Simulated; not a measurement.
## MgO (Fm-3m):Pb_Mg, thermodynamic levels from a 54-atom cell

Charge states of Pb_Mg in MgO (Fm-3m), set against the band edges. Model: a cell of 54 host atoms with 1 Mg taken out and 1 Pb put in.

Main program and level: unnamed code; place-levels on r2SCAN runs: charge-transition levels and formation energies with image-charge correction and potential alignment at the atomic sites; PAW set soft_1.

**Measured values to reproduce.**

“Electronic structure of alkaline earth and post-transition metal oxides” (2009, arxiv:0908.1581) quotes from earlier work for MgO, rocksalt (bulk crystal): band gap (literature experimental gap) 7.83 eV [Literature value based on experiment; other listed experimental values range from 7.7 to …].

Most raw output is cut from this account.

### 1. Set-up

The cell holds 54 atoms: 26 Mg, 27 O and 1 Pb. Cell: a = 8.925 Å, b = 8.925 Å, c = 8.925 Å, α = 60.0°, β = 60.0°, γ = 60.0°. It derives from MgO (space group Fm-3m). Nearest the centre at fractional (0.667, 0.667, 0.333): Pb51 at 0.00 Å, O28 at 2.10 Å, O44 at 2.10 Å, O32 at 2.10 Å, O34 at 2.10 Å, O46 at 2.10 Å, O50 at 2.10 Å, Mg9 at 2.98 Å.

Known beforehand: the electronic dielectric constant, 3.24, and the static one, 10.37, from a response run on this crystal (DFPT, PBEsol) at that run's own cell.

The cell's shortest repeat is 8.9 Å.

### 2. Charge states

Levels follow from differences of total energies between charge states, each relaxed by itself.

Each atom starts 0.05 Å or so off its site in a random direction: a symmetric start keeps its symmetry, and would miss off-centre moves and Jahn–Teller distortions. Forces are taken at one point at (¼, ¼, ¼). The cell holds 1 electron more than the neutral one, with a uniform background that keeps it neutral on the whole. The electron count is odd, so at least one spin is unpaired; this run locks the moment at 1 μB.

The sampling was tested on the host first: at the k-points planned (1x1x1 shifted 0.25 0.25 0.25) its energy lies 0.020 eV an atom from the dense-mesh value, under the bound of 0.02 eV set for this test; that bounds the host's error, not the defect's.

One of the inputs; charge, spin and start change from state to state.

qm1_M1.relax/input.yaml reads:

```yaml
crystal:
  lattice:
    - [0.0, 6.31124291, 6.31124291]
    - [6.31124291, 0.0, 6.31124291]
    - [6.31124291, 6.31124291, 0.0]
  atoms:
    - { symbol: Mg, position: [0.0, 0.0, 0.0] }
    - { symbol: O, position: [0.16666667, 0.16666667, 0.16666667] }
[... 6 atom lines left out ...]
    - { symbol: Mg, position: [0.0, 0.33333333, 0.33333333] }
[... 3 atom lines left out ...]
    - { symbol: Mg, position: [0.0, 0.66666667, 0.0] }
[... 1 atom line left out ...]
    - { symbol: Mg, position: [0.0, 0.66666667, 0.33333333] }
[... 5 atom lines left out ...]
    - { symbol: Mg, position: [0.33333333, 0.0, 0.33333333] }
[... 6 atom lines left out ...]
    - { symbol: O, position: [0.5, 0.5, 0.5] }
[... 1 atom line left out ...]
    - { symbol: O, position: [0.5, 0.5, 0.83333333] }
[... 1 atom line left out ...]
    - { symbol: O, position: [0.5, 0.83333333, 0.16666667] }
    - { symbol: Mg, position: [0.33333333, 0.66666667, 0.33333333] }
    - { symbol: O, position: [0.5, 0.83333333, 0.5] }
    - { symbol: Mg, position: [0.33333333, 0.66666667, 0.66666667] }
[... 1 atom line left out ...]
    - { symbol: Mg, position: [0.66666667, 0.0, 0.0] }
[... 1 atom line left out ...]
    - { symbol: Mg, position: [0.66666667, 0.0, 0.33333333] }
[... 4 atom lines left out ...]
    - { symbol: O, position: [0.83333333, 0.5, 0.16666667] }
    - { symbol: Mg, position: [0.66666667, 0.33333333, 0.33333333] }
    - { symbol: O, position: [0.83333333, 0.5, 0.5] }
    - { symbol: Mg, position: [0.66666667, 0.33333333, 0.66666667] }
[... 1 atom line left out ...]
    - { symbol: Mg, position: [0.66666667, 0.66666667, 0.0] }
    - { symbol: O, position: [0.83333333, 0.83333333, 0.16666667] }
    - { symbol: Pb, position: [0.66666667, 0.66666667, 0.33333333] }
[... 1 atom line left out ...]
    - { symbol: Mg, position: [0.66666667, 0.66666667, 0.66666667] }
    - { symbol: O, position: [0.83333333, 0.83333333, 0.83333333] }
  host:
    repeats: [3, 3, 3]
    atoms:
      - { symbol: Mg, position: [0.0, 0.0, 0.0] }
      - { symbol: O, position: [0.5, 0.5, 0.5] }
total_charge: -1
basis:
  ecutwfc: 500
  xc_grid: 2
hamiltonian:
  xc: r2scan
  pseudopotentials: { kind: paw, paw: { folder: soft_1 } }
kpoints:
  mp_grid: { grid: [1, 1, 1], shift: [0.25, 0.25, 0.25] }
magnetization:
  spin_polarized: true
  initial_magnetization: 1
  spin_locking: { lock_magnetization: hard }
scf:
  occupations: { method: fixed }
  max_iter: 60
output:
  forces: true
  charged_corrections:
    epsilon: 3.24
    static_epsilon: 10.37
    defect_position: [0.666667, 0.666667, 0.333333]
relax:
  f_tol: 0.02
  max_steps: 80
  random_displacement: { amplitude: 0.05, seed: 6513 }
checkpoint:
  write: "../qm1_M1.relax.run"
  compress: false
  write_wavefunctions: true
  write_every: 100000
```

On the command line:

```bash
> dft run input.yaml --threads 4 --pin off --max-ram 7536MiB --backend cpu --events-out ev --progress --plain --runs-dir out
```

The relaxed structure is kept and the sampling changed to a 2×2×2 shifted mesh.

The run of this state that the levels use, under r2SCAN:

qm1_M1.point/input.yaml reads:

```yaml
crystal:
  checkpoint: "../qm1_M1.relax.run"
  host: checkpoint
total_charge: -1
basis:
  ecutwfc: 500
  xc_grid: 2
hamiltonian:
  xc: r2scan
  pseudopotentials: { kind: paw, paw: { folder: soft_1 } }
kpoints:
  mp_grid: { grid: [2, 2, 2], shift: [0.5, 0.5, 0.5] }
magnetization:
  spin_polarized: true
  initial_magnetization: 1
  spin_locking: { lock_magnetization: hard }
scf:
  occupations: { method: fermi_dirac, width: 0.01 }
  max_iter: 60
output:
  forces: true
  eigenvalues: true
  charged_corrections:
    epsilon: 3.24
    static_epsilon: 10.37
    defect_position: [0.666667, 0.666667, 0.333333]
  eigenstates: { localisation: true }
  populations: true
  efg: {}
  band_densities: [{ bands: [v1, v1] }, { bands: [c1, c1] }]
  write_density: true
  write_potential: true
  volumetric_format: npy
  elf: true
checkpoint:
  read: "../qm1_M1.relax.run"
  write: "../qm1_M1.point.run"
  compress: false
  write_wavefunctions: false
  write_every: 100000
```

Relaxations under r2SCAN at one point at (¼, ¼, ¼); times on 4 threads of Arm Neoverse V2, shared host:

| charge | moment (μB) | occupations | outcome | steps | largest displacement against the far atoms (Å) | time |
| --- | --- | --- | --- | --- | --- | --- |
| −1 | 1 | fixed | converged | 10 | 0.28 | 4.7 min |
| 0 | 0 | fixed | converged | 5 | 0.21 | 64 s |
| +1 | 1 | fixed | converged | 5 | 0.13 | 2.2 min |

Single points under r2SCAN at a 2×2×2 shifted mesh; times on 4 threads of Arm Neoverse V2, shared host:

```
charge  moment (μB)  occupations    outcome     time
    −1            1  fermi-dirac  converged  2.4 min
     0            0  fermi-dirac  converged     53 s
    +1            1  fermi-dirac  converged    2 min
```

Distances (Å) from Pb51 to the nearest atoms after relaxation with r2SCAN:

| charge | moment (μB) | 1. | 2. | 3. | 4. | 5. | 6. |
| --- | --- | --- | --- | --- | --- | --- | --- |
| −1 | 1 | O 2.36 | O 2.36 | O 2.36 | O 2.36 | O 2.36 | O 2.36 |
| 0 | 0 | O 2.31 | O 2.31 | O 2.31 | O 2.31 | O 2.31 | O 2.31 |
| +1 | 1 | O 2.24 | O 2.24 | O 2.24 | O 2.24 | O 2.24 | O 2.24 |

### 3. Placing the levels, r2SCAN

A charged cell interacts with its images and the background, and its potential has another zero than the host's. place-levels removes the first by a point-charge model, screened by the static dielectric constant since the ions have relaxed around the charge, and the second by comparing potentials at atoms far from the defect.

The host is a run of the defect-free crystal in the same cutoffs, grids and k-points, so that basis and sampling errors cancel in part in the differences. The host is run in a cell of 2 atoms on a matching mesh. Its band edges are searched through the zone by a band path, so the gap is smaller than, or equal to, that on the mesh. Chemical potentials are energies per atom of Mg (hcp) and Pb (fcc), run with the same functional and cutoff.

levels.point.yaml reads:

```yaml
host:
  run: host.point.run
states: [qm1_M1.point.run, q0.point.run, qp1_M1.point.run]
geometry_from:
  qm1_M1.point.run: qm1_M1.relax.run
  q0.point.run: q0.relax.run
  qp1_M1.point.run: qp1_M1.relax.run
chemical_potentials:
  Mg:
    energy: -1926.407918
    dataset: "<sha256 of the dataset>"
  Pb:
    energy: -11922.911313
    dataset: "<sha256 of the dataset>"
epsilon: 3.24
static_epsilon: 10.37
vertical:
  - { from: qm1_M1.point.run, to: qm1_M1.point_neutral.run }
  - { from: qp1_M1.point.run, to: qp1_M1.point_neutral.run }
```

On the command line:

```bash
> dft place-levels levels.point.yaml -- --threads 4 --pin off --max-ram 7536MiB
```

It took 0.24 s on 4 threads of Arm Neoverse V2, shared host.

Levels between the charges placed, in eV above the valence top:

```
        gap (eV)  (+1/0)  (0/−1)
r2SCAN      5.68    2.49    6.17
```

Corrections by state:

| charge | moment (μB) | image terms and alignment (eV) | band filling (eV) | ε used | over the lowest of its charge, as the program ranks them, band filling apart (eV) |
| --- | --- | --- | --- | --- | --- |
| +1 | 1.0 | 0.754 | - | 10.37 | 0.000 |
| 0 | 0.0 | 0.000 | - | - | 0.000 |
| −1 | 1.0 | -0.245 | -0.393 | 10.37 | 0.000 |

The charged structures listed were also run neutral, and place-levels reads from each pair, by the potential or the spins, how wide the charge is by which they differ; that can be the carrier of either run.

```
charge  rms radius (Å)  spread where it is widest against the cell (Å)  wide from (Å)  reading
    +1             2.1                                            1.20           1.26   narrow
    −1             1.7                                            0.97           1.26   narrow
```

The neutral runs of these pairs need not share the spin of the lowest neutral state, and very wide values only mean spread over the cell.

From the program's caveats on the states, each cut to its opening words:

- charge +1 (1 μB), 0, −1 (1 μB): its alignment with the host at atomic sites is doubtful: the cell is too small to show whether the defect's potential has decayed: take a larger one
- charge +1 (1 μB), −1 (1 μB): flagged: stability check not made
- charge −1 (1 μB): a band-filling correction moves a carrier to the host's band edge, which changes its energy by -0.393 eV

The host's formation energy from the elements is -2.963 eV per atom; it sets how far the chemical potentials can move.

Limit set by the element alone; other compounds of these elements are not counted. Chemical potentials from the elements' reference states: Mg 0.00 eV, O -5.93 eV, Pb 0.00 eV. Formation energies (Mg-rich), with the Fermi level at the valence top and at the conduction bottom (gap 5.68 eV):

```csv
charge,at valence top (eV),at conduction bottom (eV),correction included (eV)
+1,5.29,10.97,0.75
0,7.78,7.78,0.00
−1,13.96,8.28,-0.64
```

(Fermi level (eV), lowest formation energy (eV)): (0.00, 5.29), (0.52, 5.81), (1.03, 6.33), (1.55, 6.84), (2.06, 7.36), (2.58, 7.78), (3.10, 7.78), (3.61, 7.78), (4.13, 7.78), (4.65, 7.78), (5.16, 7.78), (5.68, 7.78)

Limit set by the element alone; other compounds of these elements are not counted. Chemical potentials from the elements' reference states: O 0.00 eV, Mg -5.93 eV, Pb 0.00 eV. Formation energy by charge state (O-rich; gap 5.68 eV):

```csv
charge,at valence top (eV),at conduction bottom (eV),correction included (eV)
+1,-0.63,5.05,0.75
0,1.86,1.86,0.00
−1,8.03,2.35,-0.64
```

```tsv
Fermi level (eV)	lowest formation energy (eV)
0.00	-0.63
0.52	-0.12
1.03	0.40
1.55	0.92
2.06	1.43
2.58	1.86
3.10	1.86
3.61	1.86
4.13	1.86
4.65	1.86
5.16	1.86
5.68	1.86
```

### 4. Effect of the sampling

The relaxations' own energies give the levels at their sampling, for comparison.

levels.relax_mesh.yaml reads:

```yaml
host:
  run: host.relax.run
states: [qm1_M1.relax.run, q0.relax.run, qp1_M1.relax.run]
chemical_potentials:
  Mg:
    energy: -1926.407918
    dataset: "<sha256 of the dataset>"
  Pb:
    energy: -11922.911313
    dataset: "<sha256 of the dataset>"
```

On the command line:

```bash
> dft place-levels levels.relax_mesh.yaml -- --threads 4 --pin off --max-ram 7536MiB
```

It took 0.07 s on 4 threads.

Levels between neighbouring charges, in eV above the valence top:

|  | gap (eV) | (+1/0) | (0/−1) |
| --- | --- | --- | --- |
| one point at (¼, ¼, ¼) | 5.66 | 2.37 | 6.22 |
| a 2×2×2 shifted mesh | 5.68 | 2.49 | 6.17 |

Going from one point at (¼, ¼, ¼) to a 2×2×2 shifted mesh moves the levels that carry no band-filling term by up to 0.12 eV and formation energies against the elements by up to 0.09 eV; band-filling terms, which differ between samplings, are in these energies.

### 5. What came out

```yaml
gap_of_the_host: 5.68 eV (r2SCAN)
level_plus_1_over_0: 2.49 eV above the valence top
level_0_minus_1: 6.17 eV above the valence top, past the conduction bottom (6.57 eV above the valence top without the band-filling term)
lowest_of_the_charges_placed_just_above_the_valence_top_0p02_ev: +1
lowest_of_the_charges_placed_just_below_the_conduction_bottom_0p02_ev: 0
lowest_formation_energy_at_mid_gap_of_the_charges_run_mg_rich: 7.78 eV
lowest_formation_energy_at_mid_gap_of_the_charges_run_o_rich: 1.86 eV
```

What this shows: Of the charges placed (−1, 0 and +1), the lowest changes at 2.49 eV (+1/0) above the valence top, in a gap of 5.68 eV. Charges above +1 were not placed, so these runs say nothing of levels that involve them. States placed: +1 at 1 μB; 0 at 0 μB; −1 at 1 μB. Other spin states or structures, where not listed, weren't placed. The program finds carriers beyond a band edge of the host and adds a band-filling term at charge −1 (-0.39 eV); steps to such a charge show no bound level, and a defect level inside a band would be read the same way. Pb is taken at its element; compounds, which aren't counted here, bound the chemical potentials and would shift these formation energies. Going from one point at (¼, ¼, ¼) to a 2×2×2 shifted mesh moves the levels that carry no band-filling term by up to 0.12 eV and formation energies against the elements by up to 0.09 eV; band-filling terms, which differ between samplings, are in these energies. The program doubts the alignment of potentials for at least one state, a sign that the cell is small. What this leaves open: the images are only 8.9 Å apart; r2SCAN makes the gap too small and tends to spread out bound carriers; where a gas molecule sets a chemical potential or the host's formation energy, its binding is uncorrected; spin–orbit coupling, which can matter with heavy atoms, is left out; force components of up to 0.21 eV/Å remain in a run at the final settings.

Comparison with the measured values:

```
                             quantity  measured           r2SCAN
band gap (least gap of the host) (eV)      7.83  5.68 (-2.15 eV)
```

Measured values from arxiv:0908.1581 (2009).

Verdict: The band gap is off by -2.15 eV: a clear miss. Local and semilocal functionals usually give gaps below the measured ones. Zero-point and thermal motion shift the measured gap.

[Logs are printed without paths, hosts, clocks, repeated set-up lines and the standing remarks that a program may print on its own settings, such as how far it seeks lower states.]

[Hosts, paths, dates, database ids (printed as entryN), source tags and the programs' standing remarks are cut or masked in the printed files.]

[Where a table of states has a column of steps, it counts the stored structures, which are thinned; the runs took as many ionic steps or more.]

[A defect's name tells the site on which it was built; relaxed atoms can leave that site.]

[For some hosts the program warned that the k-mesh of the response run may be too coarse for force constants and the static dielectric constant; such warnings are not shown here.]
